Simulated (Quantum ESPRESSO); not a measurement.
# CaSi2 (R-3m): zone-centre phonons

Aim: the zone-centre modes of CaSi2 (R-3m).

Main program and level: Quantum ESPRESSO 7.5; DFT LDA, scalar-relativistic, plane waves, PseudoDojo norm-conserving pseudopotentials.

Report form: the programs' logs are mostly left out.

### 1. Starting point

It takes space group R-3m (No. 166, trigonal). Conventional cell: a = 3.838 Å, b = 3.838 Å, c = 15.836 Å, α = 90.00°, β = 90.00°, γ = 120.00°. Ca has 8 Si at 3.10 to 3.12 Å nearest. Nearest to Si lie 3 Si at 2.41 Å and 4 Ca at 3.10 to 3.12 Å. Farther neighbours are not listed.

Structure file:

```cif
data_structure
_symmetry_space_group_name_H-M 'P 1'
_symmetry_Int_Tables_number 1
_cell_length_a 5.7248
_cell_length_b 5.7248
_cell_length_c 5.7248
_cell_angle_alpha 39.173
_cell_angle_beta 39.173
_cell_angle_gamma 39.173
_cell_volume 67.35
loop_
_atom_site_label
_atom_site_type_symbol
_atom_site_fract_x
_atom_site_fract_y
_atom_site_fract_z
_atom_site_occupancy
Ca1 Ca 0.00000 0.00000 0.00000 1
Si2 Si 0.80316 0.80316 0.80316 1
Si3 Si 0.19684 0.19684 0.19684 1
```

### 2. A probe with smearing

A cheap run with smearing and empty bands tells whether the crystal has a gap, which decides between fixed occupations and smearing later on.

File probe.in:

```
 &control
    calculation='scf',
    prefix='x',
    outdir='./tmp',
    pseudo_dir='./pseudo',
    tprnfor=.true.,
    tstress=.true.,
    verbosity='high',
 /
 &system
    ibrav=0,
    nat=3,
    ntyp=2,
    ecutwfc=72.0,
    occupations='smearing',
    smearing='gaussian',
    degauss=0.01,
 /
 &electrons
    conv_thr=1.0d-07,
    mixing_beta=0.7,
    electron_maxstep=100,
 /
ATOMIC_SPECIES
 Ca     40.0780  Ca.upf
 Si     28.0850  Si.upf
CELL_PARAMETERS angstrom
     1.919130734    1.108010646    5.278513290
    -1.919130734    1.108010646    5.278513290
     0.000000000   -2.216021292    5.278513290
ATOMIC_POSITIONS crystal
 Ca     0.000000000   0.000000000   0.000000000
 Si     0.803160450   0.803160450   0.803160450
 Si     0.196839550   0.196839550   0.196839550
K_POINTS automatic
 6 6 6 0 0 0
```

On the command line:

```console
$ OMP_NUM_THREADS=1 mpirun -n 4 pw.x -nk 4 -in probe.in > probe.out
```

Wall time 18 s (4 MPI ranks of Intel Xeon Platinum 8375C at 2.90GHz (Ice Lake), shared host).

Read from the output:

- volume per atom: 22.45 Å³
- pressure: -3.448 GPa
- gap on the k-mesh: 0 eV

No gap opens on this mesh, so smearing is kept; the start stands at -3.4 GPa.

### 3. Relaxation

The relaxation runs at a cutoff a fifth above that of the response, since stress converges more slowly with the basis than frequencies do. Forces and stress are brought to rest with tight thresholds.

File relax.in:

```
 &control
    calculation='vc-relax',
    prefix='x',
    outdir='./tmp',
    pseudo_dir='./pseudo',
    tprnfor=.true.,
    tstress=.true.,
    forc_conv_thr=2.0d-05,
    etot_conv_thr=1.0d-07,
    nstep=40,
 /
 &system
    ibrav=0,
    nat=3,
    ntyp=2,
    ecutwfc=86,
    occupations='smearing',
    smearing='mv',
    degauss=0.02,
 /
 &electrons
    conv_thr=1.0d-11,
    mixing_beta=0.7,
    electron_maxstep=100,
 /
 &ions
 /
 &cell
    press_conv_thr=0.2,
 /
ATOMIC_SPECIES
 Ca     40.0780  Ca.upf
 Si     28.0850  Si.upf
CELL_PARAMETERS angstrom
     1.919130734    1.108010646    5.278513290
    -1.919130734    1.108010646    5.278513290
     0.000000000   -2.216021292    5.278513290
ATOMIC_POSITIONS crystal
 Ca     0.000000000   0.000000000   0.000000000
 Si     0.803160450   0.803160450   0.803160450
 Si     0.196839550   0.196839550   0.196839550
K_POINTS automatic
 12 12 12 0 0 0
```

On the command line:

```console
$ OMP_NUM_THREADS=1 mpirun -n 4 pw.x -nk 4 -in relax.in > relax.out
```

The job ended after 20 min (4 MPI ranks; 79 min of CPU time).

Relaxation path:

| step | energy less that of the first step (eV) | largest force (eV/Å) | pressure (GPa) | volume (Å³) |
| --- | --- | --- | --- | --- |
| 1 | 0.0000 | 0.0462 | -3.44 | 67.35 |
| 2 | -0.0217 | 0.0871 | -2.40 | 66.17 |
| 3 | -0.0394 | 0.1209 | -0.75 | 64.49 |
| 4 | -0.0423 | 0.1026 | 0.14 | 63.62 |
| 5 | -0.0427 | 0.0705 | 0.14 | 63.58 |
| 6 | -0.0431 | 0.0187 | 0.06 | 63.61 |
| 7 | -0.0432 | 0.0051 | 0.00 | 63.63 |
| 8 | -0.0432 | 0.0054 | 0.00 | 63.63 |
| 9 | -0.0432 | 0.0034 | 0.00 | 63.63 |
| 10 | -0.0432 | 0.0002 | 0.00 | 63.63 |
| 11 | -0.0432 | 0.0002 | 0.00 | 63.63 |
| 12 | -0.0432 | 0.0002 | 0.00 | 63.63 |

| conventional cell, symmetrised | before | after | change |
| --- | --- | --- | --- |
| a (Å) | 3.838 | 3.776 | -1.6 % |
| b (Å) | 3.838 | 3.776 | -1.6 % |
| c (Å) | 15.836 | 15.458 | -2.4 % |
| volume (Å³/atom) | 22.45 | 21.21 | -5.5 % |

The atoms that moved most (Å, as changes of fractional coordinates times the final cell):

| atom | dx | dy | dz | length |
| --- | --- | --- | --- | --- |
| Si2 | 0.000 | 0.000 | -0.017 | 0.017 |
| Si3 | 0.000 | 0.000 | 0.017 | 0.017 |

The relaxed structure:

```
Ca Si
1.0
     1.88810    1.09010    5.15283
    -1.88810    1.09010    5.15283
     0.00000   -2.18019    5.15283
Ca Si
1 2
Direct
  0.00000 0.00000 0.00000
  0.80207 0.80207 0.80207
  0.19793 0.19793 0.19793
```

The last row of the table of steps is pw.x's closing run on a basis chosen anew for the final cell, so its energy can jump.

This step gave:

- volume per atom: 21.21 Å³
- pressure: -0.001 GPa

The volume changes by -5.5 % from the cell with which this run began.

### 4. Ground state

Perturbation theory inherits every error of the wavefunctions, so the threshold is set near the limit of the arithmetic. Smearing stays on, as the first look found no gap above 0.3 eV.

File scf.in:

```
 &control
    calculation='scf',
    prefix='x',
    outdir='./tmp',
    pseudo_dir='./pseudo',
    tprnfor=.true.,
    tstress=.true.,
 /
 &system
    ibrav=0,
    nat=3,
    ntyp=2,
    ecutwfc=72.0,
    occupations='smearing',
    smearing='mv',
    degauss=0.02,
 /
 &electrons
    conv_thr=1.0d-12,
    mixing_beta=0.7,
    electron_maxstep=100,
 /
ATOMIC_SPECIES
 Ca     40.0780  Ca.upf
 Si     28.0850  Si.upf
CELL_PARAMETERS angstrom
     1.888101742    1.090096049    5.152832021
    -1.888101742    1.090096049    5.152832021
     0.000000000   -2.180192099    5.152832021
ATOMIC_POSITIONS crystal
 Ca     0.000000000   0.000000000   0.000000000
 Si     0.802068868   0.802068868   0.802068868
 Si     0.197931132   0.197931132   0.197931132
K_POINTS automatic
 12 12 12 0 0 0
```

On the command line:

```console
$ OMP_NUM_THREADS=1 mpirun -n 4 pw.x -nk 4 -in scf.in > scf.out
```

Elapsed: 1.8 min, on 4 MPI ranks; 7.1 min of CPU time.

Read from the output:

| Quantity | Value |
| --- | --- |
| pressure | -0.002 GPa |

The cell stands at -0.002 GPa, close enough for phonons.

### 5. Zone-centre response

At q = 0 one unit cell holds all displacements; symmetry groups them into irreducible representations that are solved one by one. With smeared occupations no response to a homogeneous field can be asked.

File ph.in:

```
phonons
 &inputph
    prefix='x',
    outdir='./tmp',
    fildyn='g.dyn',
    tr2_ph=1.0d-18,
    alpha_mix(1)=0.4,
    nmix_ph=8,
 /
0.000000000000 0.000000000000 0.000000000000
```

On the command line:

```console
$ OMP_NUM_THREADS=1 mpirun -n 4 ph.x -nk 4 -in ph.in > ph.out
```

The job ended after 31 min (4 MPI ranks; 2.1 h of CPU time).

This step gave:

* largest acoustic frequency at the zone centre before the sum rule: -1.27 cm⁻¹
* highest optical zone-centre mode (no LO-TO term): 427.2 cm⁻¹
* lowest optical zone-centre mode: 175.6 cm⁻¹

The acoustic modes at Γ come out as far as 1.3 cm⁻¹ from zero, where they should vanish, a small numerical error.

### 6. Zone-centre analysis

A rigid shift of the crystal must cost nothing, but grids and finite bases break this; the acoustic sum rule is imposed before the matrix is diagonalised again.

File dynmat.in:

```
 &input
    fildyn='g.dyn',
    asr='crystal',
    fileig='dynmat.eig',
 /
```

On the command line:

```console
$ dynmat.x -in dynmat.in > dynmat.out
```

Run time: 0.61 s. Hardware: 1 thread.

Unit eigenvectors of the mass-weighted matrix after the sum rule; no LO-TO term. Modes at Γ, with each element's share of the kinetic energy:

| mode | frequency (cm⁻¹) | symmetry | Ca % | Si % |
| --- | --- | --- | --- | --- |
| 1 | 0.0 | acoustic | 42 | 58 |
| 2 | 0.0 | acoustic | 42 | 58 |
| 3 | 0.0 | acoustic | 42 | 58 |
| 4 | 175.6 | Eu | 58 | 42 |
| 5 | 175.6 | Eu | 58 | 42 |
| 6 | 276.2 | A2u | 58 | 42 |
| 7 | 374.3 | A1g | 0 | 100 |
| 8 | 427.2 | Eg | 0 | 100 |
| 9 | 427.2 | Eg | 0 | 100 |

Displacements in mode 5 (175.6 cm⁻¹), the largest set to 1:
```
Ca1 -0.13  1.00  0.00
Si2  0.10 -0.71  0.00
Si3  0.10 -0.71  0.00
```

Displacements in mode 9 (427.2 cm⁻¹), the largest set to 1:
```
Ca1  0.00  0.00  0.00
Si2 -0.18  1.00  0.00
Si3  0.18 -1.00  0.00
```

The rule moves no optical mode by more than 0.1 cm⁻¹.

### 7. Sum rules set otherwise (asr simple)

The rule can be imposed in more than one way; the choices should agree where the raw error is small.

File dynmat.in:

```
 &input
    fildyn='g.dyn',
    asr='simple',
    fileig='dynmat.eig',
 /
```

On the command line:

```console
$ dynmat.x -in dynmat.in > dynmat.out
```

It took 0.6 s on 1 thread.

Zone-centre frequencies as printed; negative means imaginary. Modes:

| mode | frequency (cm⁻¹) |
| --- | --- |
| 1 | 0 |
| 2 | 0 |
| 3 | 0 |
| 4 | 175.6 |
| 5 | 175.6 |
| 6 | 276.2 |
| 7 | 374.3 |
| 8 | 427.2 |
| 9 | 427.2 |

Against the first rule no mode moves by more than 0.1 cm⁻¹.

### 8. Sum rules set otherwise (asr no)

Without the rule the raw error of the acoustic modes shows.

File dynmat.in:

```
 &input
    fildyn='g.dyn',
    asr='no',
    fileig='dynmat.eig',
 /
```

On the command line:

```console
$ dynmat.x -in dynmat.in > dynmat.out
```

Run time: 0.59 s. Hardware: 1 thread.

Zone-centre frequencies as printed; negative means imaginary. Modes:

| mode | frequency (cm⁻¹) |
| --- | --- |
| 1 | -1.27 |
| 2 | -1.27 |
| 3 | 1.23 |
| 4 | 175.6 |
| 5 | 175.6 |
| 6 | 276.2 |
| 7 | 374.3 |
| 8 | 427.2 |
| 9 | 427.2 |

Against the first rule no mode moves by more than 1.3 cm⁻¹.

### 9. Summary of results

* space group after relaxation: R-3m
* volume per atom: 21.2 Å³
* highest optical zone-centre mode (no LO-TO term): 427.2 cm⁻¹
* lowest optical zone-centre mode: 175.6 cm⁻¹
* imaginary optical modes at the zone centre (no q mesh in this session): none

In words: At the LDA level the optical modes of CaSi2 (R-3m) at the zone centre run from 176 to 427 cm⁻¹. Of the 6 optical modes, 3 are infrared active alone and 3 are Raman active alone; inversion symmetry keeps the two sets apart. These are harmonic frequencies at zero temperature: anharmonic shifts and linewidths and thermal expansion are left out. In a metal the frequencies hang on the k mesh and the smearing, most of all near Kohn anomalies. The structure comes from a database and need not be the phase that is stable at ambient conditions.

[Host names and launcher messages were left out of these logs when they were recorded.]

[Logs are printed without paths, hosts, clocks, repeated set-up lines and the standing remarks that a program may print on its own settings, such as how far it seeks lower states.]

[Hosts, paths, dates, database ids (printed as entryN), source tags and the programs' standing remarks are cut or masked in the printed files.]
